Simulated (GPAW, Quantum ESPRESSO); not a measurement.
# Near-edge structure at the O K edge of RbHO (Cmc2_1), part 3 of 6

Aim: the O K edge of RbHO (Cmc2_1) by two routes, a Lanczos recursion (XSpectra) and a sum over empty bands (GPAW), to see which features are robust.

Quantum ESPRESSO 7.5 and GPAW 26.7.0; core-hole supercells, plane-wave PAW LDA.

So far. Step 2 (Ground state of the crystal (Quantum ESPRESSO)): The mesh shows a gap of 3.41 eV, so the hole is first treated in a charged cell, without the excited electron. Step 3 (Spectrum without a core hole, O atom 3 (Quantum …): Main maxima below 24 eV (height): 2.7 eV (1.07), 6.1 eV (1.78), 8.2 eV (1.64), 13.0 eV (0.83), 15.9 eV (0.89) and 21.4 eV (0.86). A K edge sees empty p states on the absorber.

## (8) Spectrum with FCH, O atom 3 (Quantum ESPRESSO)

Level of this step: X-ray absorption near-edge structure, plane-wave PAW LDA, one-electron final states by a Lanczos continued fraction (Quantum ESPRESSO).

The Lanczos recursion gives the spectrum without computing empty bands; each polarisation needs a run of its own on the full k mesh. xe0 is set between filled and empty states, and states below it are cut. The file of filecore holds the core orbital, taken from the hole-free data set.

File xspectra.in:

```
&input_xspectra
   calculation='xanes_dipole', edge='K'
   prefix='x', outdir='tmp', xiabs=2, xe0=5.4521
   xonly_plot=.false., x_save_file='xanes.sav'
   xniter=3000, xcheck_conv=20, xerror=0.005
   xcoordcrys=.false., xepsilon(1)=1, xepsilon(2)=0, xepsilon(3)=0
/
&plot
   xnepoint=413, xemin=-10, xemax=45, terminator=.true., cut_occ_states=.true.
   xgamma=0.4
/
&pseudos
   filecore='../O.wfc'
/
&cut_occ
   cut_desmooth=0.1, cut_stepl=0.05, cut_stepu=0.05, cut_ierror=1e-5
/
4 4 4 0 0 0
```

xspectra_1.in, as its differences from xspectra.in of step 8:

```diff
@@ -5,3 +5,3 @@
    xniter=3000, xcheck_conv=20, xerror=0.005
-   xcoordcrys=.false., xepsilon(1)=1, xepsilon(2)=0, xepsilon(3)=0
+   xcoordcrys=.false., xepsilon(1)=0, xepsilon(2)=1, xepsilon(3)=0
 /
```

xspectra_2.in, as its differences from xspectra_1.in of step 8:

```diff
@@ -5,3 +5,3 @@
    xniter=3000, xcheck_conv=20, xerror=0.005
-   xcoordcrys=.false., xepsilon(1)=0, xepsilon(2)=1, xepsilon(3)=0
+   xcoordcrys=.false., xepsilon(1)=0, xepsilon(2)=0, xepsilon(3)=1
 /
```

The run is started by

```console
$ OMP_NUM_THREADS=1 mpirun --oversubscribe --bind-to none -np 4 xspectra.x -nk 4 -in xspectra.in > xspectra.out
```

The program printed:

```text
     [... banner and references ...]
Reading input_file

     calculation: xanes_dipole

     xepsilon  [cartesian coordinates]:   1.000000   0.000000   0.000000

     xonly_plot: FALSE
        => complete calculation: Lanczos + spectrum plot

     filecore (core-wavefunction file): ../O.wfc

     main plot parameters:
        cut_occ_states: TRUE
        gamma_mode:  constant
        -> using xgamma [eV]:  0.40
        xemin [eV]: -10.00
        xemax [eV]:  45.00
        xnepoint:  413
        xe0 [eV]:   5.452100 (energy zero read in input file)

     WARNING: variable ef_r is obsolete

                      Reading SCF save directory: x.save

     tmp/x.save/

     Exchange-correlation= PZ
                           (   1   1   0   0   0   0   0)

     G-vector sticks info

                           Getting the Fermi energy

     From SCF save directory:
        ehomo [eV]:    4.0292 (highest occupied level)
        elumo [eV]:    6.8749 (lowest occupied level)
        ef    [eV]:    4.0292

     -> ef (in eV) will be written in x_save_file

                           Energy zero of the spectrum

     -> ef will NOT be used as energy zero of the spectrum
       (because xe0 read in input file)

     G-vector sticks info

     bravais-lattice index     =            0
     lattice parameter (alat)  =      10.9106  a.u.
     unit-cell volume          =    1259.8902 (a.u.)^3
     number of atoms/cell      =           12
     number of atomic types    =            4
     number of electrons       =        64.00
     number of Kohn-Sham states=           36
     kinetic-energy cutoff     =      50.0000  Ry
     charge density cutoff     =     360.0000  Ry
     Exchange-correlation= PZ
                           (   1   1   0   0   0   0   0)

     celldm(1)=  10.910575  celldm(2)=   0.000000  celldm(3)=   0.000000
     celldm(4)=   0.000000  celldm(5)=   0.000000  celldm(6)=   0.000000

     crystal axes: (cart. coord. in units of alat)
               a(1) = (   0.356604  -0.934256   0.000000 )
               a(2) = (   0.713207   0.000000   0.727911 )
               a(3) = (  -0.713207   0.000000   0.727911 )

     reciprocal axes: (cart. coord. in units 2 pi/alat)
               b(1) = (  0.000000 -1.070371  0.000000 )
               b(2) = (  0.701059  0.267593  0.686897 )
               b(3) = ( -0.701059 -0.267593  0.686897 )

     PseudoPot. #1 for Rb:     Pseudo is Projector augmented-wave + core cor, Zval =  9.0

     ../pp/O.lda-n-kjpaw-1sch.UPF
     Pseudo is Projector augmented-wave + core cor, Zval =  7.0
     Shape of augmentation charge: PSQ
     Using radial grid of 1095 points,  4 beta functions with:
                l(1) =   0
                l(2) =   0
                l(3) =   1
                l(4) =   1
     Q(r) pseudized with 0 coefficients

     ../pp/O.lda-n-kjpaw.UPF
     Pseudo is Projector augmented-wave + core cor, Zval =  6.0
     Shape of augmentation charge: PSQ
     Using radial grid of 1095 points,  4 beta functions with:
                l(1) =   0
                l(2) =   0
                l(3) =   1
                l(4) =   1
     Q(r) pseudized with 0 coefficients

     ../pp/H.lda-n-kjpaw.UPF
     Pseudo is Projector augmented-wave, Zval =  1.0
     Shape of augmentation charge: PSQ
     Using radial grid of  929 points,  2 beta functions with:
                l(1) =   0
                l(2) =   0
     Q(r) pseudized with 0 coefficients

     atomic species   valence    mass     pseudopotential
     Rb                9.00     1.00000     Rb( 1.00)
     O0                7.00     1.00000     O ( 1.00)
     O                 6.00     1.00000     O ( 1.00)
     H                 1.00     1.00000     H ( 1.00)

     No symmetry found

   Cartesian axes

     site n.     atom                  positions (alat units)
         1        Rb     tau(   1) = (   0.7132072  -0.6760087   0.5539839  )
         2        Rb     tau(   2) = (  -0.0000000  -0.6760087   0.5539839  )
         3        Rb     tau(   3) = (  -0.3566036  -0.2582471   0.9179395  )
[...]
k(    4) = (  -0.5257939  -0.2006945   0.5151728), wk =   0.0312500
        k(    5) = (   0.1752646   0.0668982   0.1717243), wk =   0.0312500
[...]
k(   62) = (   0.3505293  -0.6689817   0.6868971), wk =   0.0312500
        k(   63) = (   0.1752646  -0.7358798   0.8586214), wk =   0.0312500
        k(   64) = (  -0.0000000  -0.8027780   1.0303456), wk =   0.0312500

     Dense  grid:   145293 G-vectors     FFT dimensions: (  72,  72,  72)

     Smooth grid:    60159 G-vectors     FFT dimensions: (  50,  54,  54)

     The potential is recalculated from file :
     tmp/x.save/charge-density

     Starting wfcs are   52 atomic wfcs
     Checking if some PAW data can be deallocated...

               Reading core wavefunction file for the absorbing atom

     ../O.wfc successfully read

                              Attributing the PAW radii
                     for the absorbing atom [units: Bohr radius]

        PAW proj 1: r_paw(l= 0)= 1.95  (1.5*r_cut)
        PAW proj 2: r_paw(l= 0)= 1.95  (1.5*r_cut)
        PAW proj 3: r_paw(l= 1)= 2.03  (1.5*r_cut)
        PAW proj 4: r_paw(l= 1)= 2.03  (1.5*r_cut)

        NB: The calculation will not necessary use all these r_paw values.
            - For a edge in the electric-dipole approximation,
              only the r_paw(l=1) values are used.
            - For a K edge in the electric-quadrupole approximation,
              only the r_paw(l=2) values are used.

            - For a L2 or L3 edge in the electric-quadrupole approximation,

              all projectors (s, p and d) are used.

     init_gipaw_1: projectors nearly linearly dependent:
     ntyp =  4, l/n1/n2 =  0 2 1  0.99769426

                          Starting XANES calculation
                     in the electric dipole approximation

     Method of calculation based on the Lanczos recursion algorithm
        - STEP 1: Construction of a kpoint-dependent Lanczos basis,
          in which the Hamiltonian is tridiagonal (each 'iter'
          corresponds to the calculation of one more Lanczos vector)
        - STEP 2: Calculation of the cross-section as a continued fraction
          averaged over the k-points.

     ... Begin STEP 1 ...

        Radial transition matrix element(s) used in the calculation of the
        initial vector of the Lanczos basis (|tilde{phi}_abs> normalized)
        | For PAW proj. (l=1) #1: radial matrix element =   0.161351071
        | For PAW proj. (l=1) #2: radial matrix element =   0.207521030

NB: the    16 k-point are not all listed below because npool=  4
        |-------------------------------------------------------------
        ! k-point #     1:  ( 0.0000,  0.0000,  0.0000),  0.0312,   1
        |-------------------------------------------------------------
 okvan= T
        |   Norm of the initial Lanczos vector: 0.11107929E+00
        |   Estimated error at iter     20:   1.00469088
        |   Estimated error at iter     40:   0.46318370
        |   Estimated error at iter     60:   0.07264421
        |   Estimated error at iter     80:   0.09586878
        |   Estimated error at iter    100:   0.07004771
[...]
!   => CONVERGED at iter    300 with error=  0.00341774
        |-------------------------------------------------------------
        ! k-point #     2:  (-0.1753, -0.0669,  0.1717),  0.0312,   1
        |-------------------------------------------------------------
 okvan= T
        |   Norm of the initial Lanczos vector: 0.11107731E+00
[...]
!   => CONVERGED at iter    340 with error=  0.00387537
        |-------------------------------------------------------------
     [... 13 further k-points ...]
        ! k-point #    16:  (-0.0000, -0.0000,  1.0303),  0.0312,   1
        |-------------------------------------------------------------
 okvan= T
        |   Norm of the initial Lanczos vector: 0.11106937E+00
[...]
|   Estimated error at iter    360:   0.00670843
        |   Estimated error at iter    380:   0.00828253
        |   Estimated error at iter    400:   0.00676254
        !   => CONVERGED at iter    420 with error=  0.00313645

     Results of STEP 1 successfully written in x_save_file
     x_save_file name:
     ->  xanes.sav
     x_save_file version:  2

     ... End STEP 1 ...

     ... Begin STEP 2 ...

     The spectrum is calculated using the following parameters:
        xe0 [eV]:    5.4521
        the occupied states are elimintate from the spectrum
        xemin [eV]: -10.00
        xemax [eV]:  45.00
        xnepoint:  413
        constant broadening parameter [eV]:    0.400
        Core level energy [eV]:  -543.1
         (from electron binding energy of neutral atoms in X-ray data booklet)

     Cross-section successfully written in xanes.dat

     ... End STEP 2 ...

                                END JOB XSpectra
```

Wall time 2.2 min (4 MPI ranks of Arm Neoverse V2, shared host); peak memory 0.2 GiB.

The O K spectrum, O atom 3, full core hole (charged cell) (energy from the lowest empty level; intensity scaled to a mean of 1 over the first 20 eV; the points at xe0, where the cut of filled states can leave a spike, are interpolated; polarised curves are means over the symmetry-equivalent atoms):

| E (eV) | isotropic | ε ∥ x | ε ∥ y | ε ∥ z |
| --- | --- | --- | --- | --- |
| -2.0 | 0.05 | 0.04 | 0.06 | 0.06 |
| -1.0 | 0.08 | 0.06 | 0.10 | 0.09 |
| 0.0 | 0.15 | 0.10 | 0.19 | 0.18 |
| 1.0 | 0.44 | 0.26 | 0.55 | 0.52 |
| 2.0 | 1.32 | 0.77 | 1.75 | 1.43 |
| 3.0 | 1.98 | 1.45 | 2.52 | 1.98 |
| 4.0 | 1.73 | 1.47 | 1.52 | 2.19 |
| 5.0 | 1.83 | 1.67 | 1.69 | 2.13 |
| 6.0 | 1.77 | 1.09 | 2.09 | 2.13 |
| 7.0 | 1.29 | 0.69 | 1.43 | 1.76 |
| 8.0 | 1.15 | 0.86 | 1.37 | 1.23 |
| 9.0 | 0.96 | 0.70 | 1.34 | 0.85 |
| 10.0 | 0.63 | 0.45 | 0.85 | 0.58 |
| 11.0 | 0.64 | 0.67 | 0.76 | 0.49 |
| 12.0 | 0.63 | 0.62 | 0.70 | 0.58 |
| 13.0 | 0.70 | 0.59 | 0.84 | 0.67 |
| 14.0 | 0.62 | 0.62 | 0.59 | 0.66 |
| 15.0 | 0.79 | 1.04 | 0.48 | 0.85 |
| 16.0 | 0.84 | 1.27 | 0.65 | 0.61 |
| 17.0 | 0.71 | 0.92 | 0.64 | 0.58 |
| 18.0 | 0.64 | 0.78 | 0.59 | 0.55 |
| 19.0 | 0.80 | 0.91 | 0.82 | 0.68 |
| 20.0 | 0.80 | 0.68 | 0.92 | 0.79 |
| 21.0 | 0.91 | 0.69 | 0.93 | 1.11 |
| 22.0 | 0.91 | 0.73 | 0.95 | 1.04 |
| 23.0 | 0.88 | 0.74 | 0.84 | 1.08 |
| 24.0 | 0.86 | 0.69 | 0.86 | 1.04 |
| 25.0 | 0.75 | 0.63 | 0.74 | 0.89 |
| 26.0 | 0.81 | 0.71 | 0.89 | 0.82 |
| 27.0 | 0.83 | 0.75 | 0.94 | 0.80 |
| 28.0 | 0.77 | 0.73 | 0.81 | 0.76 |
| 29.0 | 0.72 | 0.75 | 0.75 | 0.67 |
| 30.0 | 0.68 | 0.66 | 0.75 | 0.63 |
| 31.0 | 0.62 | 0.58 | 0.73 | 0.55 |
| 32.0 | 0.63 | 0.62 | 0.64 | 0.62 |

Main maxima below 24 eV (height): 2.7 eV (2.13), 5.4 eV (1.97), 12.7 eV (0.71), 15.8 eV (0.86) and 21.4 eV (0.95). 

The hole costs E(hole) − E(ground) = 527.79 eV, and the lowest empty level of the hole cell lies at 6.87 eV, which puts the zero at 534.67 eV. One term is added: -8.83 eV, since the hole is spin-paired here and a spin-polarised one costs that much less in the free atom (computed apart). The photon energy is then 525.84 eV. The functional and the charged cell's background leave an error in such absolute values: in the free atom LDA prices this hole 4.1 eV below PBE (computed apart), and PBE is itself good to a few eV.

## (9) Another broadening

The final state's lifetime shortens with energy, so measured features broaden above the edge; the saved Lanczos coefficients are redrawn with a width that grows.

File xspectra_plot.in:

```
&input_xspectra
   calculation='xanes_dipole', edge='K'
   prefix='x', outdir='tmp', xiabs=2, xe0=5.4521
   xonly_plot=.true., x_save_file='xanes.sav'
   xniter=3000, xcheck_conv=20, xerror=0.005
   xcoordcrys=.false., xepsilon(1)=1, xepsilon(2)=0, xepsilon(3)=0
/
&plot
   xnepoint=413, xemin=-10, xemax=45, terminator=.true., cut_occ_states=.true.
   gamma_mode='variable', gamma_energy(1)=4, gamma_energy(2)=25, gamma_value(1)=0.3, gamma_value(2)=2.5
/
&pseudos
   filecore='../O.wfc'
/
&cut_occ
   cut_desmooth=0.1, cut_stepl=0.05, cut_stepu=0.05, cut_ierror=1e-5
/
4 4 4 0 0 0
```

The run is started by

```console
$ OMP_NUM_THREADS=1 xspectra.x -in xspectra_plot.in > xspectra_plot.out
```

The program printed:

```text
     [... banner and references ...]
Reading input_file
     -------------------------------------------------------------------------

     calculation: xanes_dipole

     xonly_plot: TRUE
        => only the spectrum plot

     main plot parameters:
        cut_occ_states: TRUE
        gamma_mode:  variable
        -> first, constant up to point ( 4.00, 0.30) [eV]
        -> then, linear up to point (25.00, 2.50) [eV]
        -> finally, constant up to xemax
        xemin [eV]: -10.00
        xemax [eV]:  45.00
        xnepoint:  413
[...]
xemin [eV]: -10.00
        xemax [eV]:  45.00
        xnepoint:  413
        energy-dependent broadening parameter:
         -> first, constant up to point ( 4.00, 0.30) [eV]
         -> then, linear up to point (25.00, 2.50) [eV]
         -> finally, constant up to xemax
        Core level energy [eV]:  -543.1
         (from electron binding energy of neutral atoms in X-ray data booklet)

     Cross-section successfully written in xanes.dat

     -------------------------------------------------------------------------
                                END JOB XSpectra
     -------------------------------------------------------------------------
[key lines of the parts left out:]
Fermi level [eV]:   4.0292
```

Wall time 3.4 s (1 MPI rank); peak memory 0.05 GiB.

With a Lorentzian half width 0.3 eV up to 4 eV, rising linearly to 2.5 eV at 25 eV (counted from xe0, 1.4 eV below the zero used here), the maxima are 2.6 eV (2.34), 5.4 eV (1.82) and 21.7 eV (0.80).

## (10) Supercell with XCH, O atom 3 (Quantum ESPRESSO)

The holes are 5.8 Å apart. The excited electron is kept in the cell, where it fills the lowest empty states and screens the hole.

Changed against the first core-hole run: core hole to XCH.

File scf.in:

```
&control
   calculation='scf', prefix='x', pseudo_dir='../pp', outdir='tmp', tprnfor=.true.
/
&system
   ibrav=0, nat=12, ntyp=4, nbnd=40
   ecutwfc=50, ecutrho=360
   occupations='smearing', smearing='gaussian', degauss=0.003
/
&electrons
   conv_thr=1.2e-07, electron_maxstep=120
   mixing_beta=0.5
/
ATOMIC_SPECIES
Rb 1.0 Rb.lda-spn-kjpaw.UPF
O0 1.0 O.lda-n-kjpaw-1sch.UPF
O 1.0 O.lda-n-kjpaw.UPF
H 1.0 H.lda-n-kjpaw.UPF
CELL_PARAMETERS angstrom
  2.05889630 -5.39404481 0.00000000
  4.11779260 0.00000000 4.20268733
  -4.11779260 0.00000000 4.20268733
ATOMIC_POSITIONS crystal
Rb   0.72357984 0.69963499 0.06142491
Rb   0.72357984 0.19963499 0.56142491
Rb   0.27642016 0.31142491 0.94963499
Rb   0.27642016 0.81142491 0.44963499
O0   0.19641820 0.81966538 0.91787447
O    0.19641820 0.31966538 0.41787448
O    0.80358180 0.16787447 0.06966538
O    0.80358180 0.66787447 0.56966538
H    0.06449670 0.93227196 0.96452030
H    0.06449670 0.43227196 0.46452031
H    0.93550330 0.21452030 0.18227196
H    0.93550330 0.71452030 0.68227196
K_POINTS automatic
4 3 3 0 0 0
```

The run is started by

```console
$ OMP_NUM_THREADS=1 mpirun --oversubscribe --bind-to none -np 4 pw.x -nk 4 -in scf.in > scf.out
```

The program printed:

```text
     [... banner and references ...]
[banner, memory and clock lines left out]
G-vector sticks info

     bravais-lattice index     =            0
     lattice parameter (alat)  =      10.9106  a.u.
     unit-cell volume          =    1259.8902 (a.u.)^3
     number of atoms/cell      =           12
     number of atomic types    =            4
     number of electrons       =        65.00
     number of Kohn-Sham states=           40
     kinetic-energy cutoff     =      50.0000  Ry
     charge density cutoff     =     360.0000  Ry
     scf convergence threshold =      1.2E-07
     mixing beta               =       0.5000
     number of iterations used =            8  plain     mixing
     Exchange-correlation= SLA  PZ   NOGX NOGC
                           (   1   1   0   0   0   0   0)

     celldm(1)=  10.910575  celldm(2)=   0.000000  celldm(3)=   0.000000
     celldm(4)=   0.000000  celldm(5)=   0.000000  celldm(6)=   0.000000

     crystal axes: (cart. coord. in units of alat)
               a(1) = (   0.356604  -0.934256   0.000000 )
               a(2) = (   0.713207   0.000000   0.727911 )
               a(3) = (  -0.713207   0.000000   0.727911 )

     reciprocal axes: (cart. coord. in units 2 pi/alat)
               b(1) = (  0.000000 -1.070371  0.000000 )
               b(2) = (  0.701059  0.267593  0.686897 )
               b(3) = ( -0.701059 -0.267593  0.686897 )

     PseudoPot. #1 for Rb:     Pseudo is Projector augmented-wave + core cor, Zval =  9.0

     ../pp/O.lda-n-kjpaw-1sch.UPF
     Pseudo is Projector augmented-wave + core cor, Zval =  7.0
     Shape of augmentation charge: PSQ
[...]
estimated scf accuracy    <       0.00000075 Ry

     iteration # 12     ecut=    50.00 Ry     beta= 0.50
     Davidson diagonalization with overlap
     ethr =  2.70E-10,  avg # of iterations =  4.1

     End of self-consistent calculation

          k = 0.0000 0.0000 0.0000 (  7543 PWs)   bands (ev):

   -21.2885 -21.1796 -21.1026 -20.8390 -18.2014 -12.7596 -12.6485 -12.2236
    -6.2881  -5.9807  -5.9133  -5.5908  -5.5202  -5.4813  -5.3070  -5.1508
    -5.0761  -4.9775  -4.8580  -4.8243  -4.4043  -2.1203  -1.8925  -0.0278
     0.1092   0.3294   3.0740   3.4407   3.4542   3.5100   3.6871   3.8128
     6.7199   8.7610   9.3620   9.5105  10.0524  10.3498  10.4482  10.7507

     [... bands of 18 further k-points ...]

     the Fermi energy is     8.4295 ev

!    total energy              =   -1109.27572051 Ry
     total all-electron energy =    -24385.749628 Ry
     estimated scf accuracy    <       0.00000007 Ry
     smearing contrib. (-TS)   =      -0.00020709 Ry
     internal energy E=F+TS    =   -1109.27551342 Ry

     The total energy is F=E-TS. E is the sum of the following terms:
     one-electron contribution =     -99.08591759 Ry
     hartree contribution      =      82.44399497 Ry
     xc contribution           =    -111.47911949 Ry
     ewald contribution        =    -251.27898844 Ry
     one-center paw contrib.   =    -729.87548288 Ry

     convergence has been achieved in  12 iterations

     Forces acting on atoms (cartesian axes, Ry/au):

     atom    1 type  1   force =    -0.00867597   -0.00602893    0.00265483
     atom    2 type  1   force =     0.00842475    0.01220792    0.00167187
     atom    3 type  1   force =     0.00016241   -0.00659856    0.00217129
[...]
atom   11 type  4   force =    -0.00043897   -0.02565579    0.02811158
     atom   12 type  4   force =     0.00000082   -0.00360592    0.00385270

     Total force =     0.132083     Total SCF correction =     0.000223

     XML data file, charge density, pseudopotentials, collected wavefunctions
```

Run time: 43 s. Hardware: 4 MPI ranks; peak memory 0.28 GiB; 2.9 min of CPU time.

Energy with the hole: -331785.026 eV, cores included.

## (11) Excitation energy, O atom 3 (Quantum ESPRESSO)

With the excited electron kept in the cell the system stays neutral, and the energy difference is an excitation energy by itself. In a small cell that electron takes up a good share of the lowest empty band, or all of one, which shifts the value from the true onset.

The total-energy difference is 535.75 eV. With the free-atom term of -8.83 eV for this edge, the photon energy is 526.92 eV.

[end of part 3 of 6]

[Banner, clock and machine lines of the logs are left out without a mark of their own.]

[Logs are printed without paths, hosts, clocks, repeated set-up lines and the standing remarks that a program may print on its own settings, such as how far it seeks lower states.]

[Hosts, paths, dates, database ids (printed as entryN), source tags and the programs' standing remarks are cut or masked in the printed files.]

[Lists of maxima count a maximum above −3 eV only where it reaches 4 % of the highest in the window and stands out from its surroundings by 2 % of it (1.5 % where it reaches 55 %); shoulders and weaker maxima are passed over, and of the rest the first, up to two pre-edge ones and the few strongest are named.]
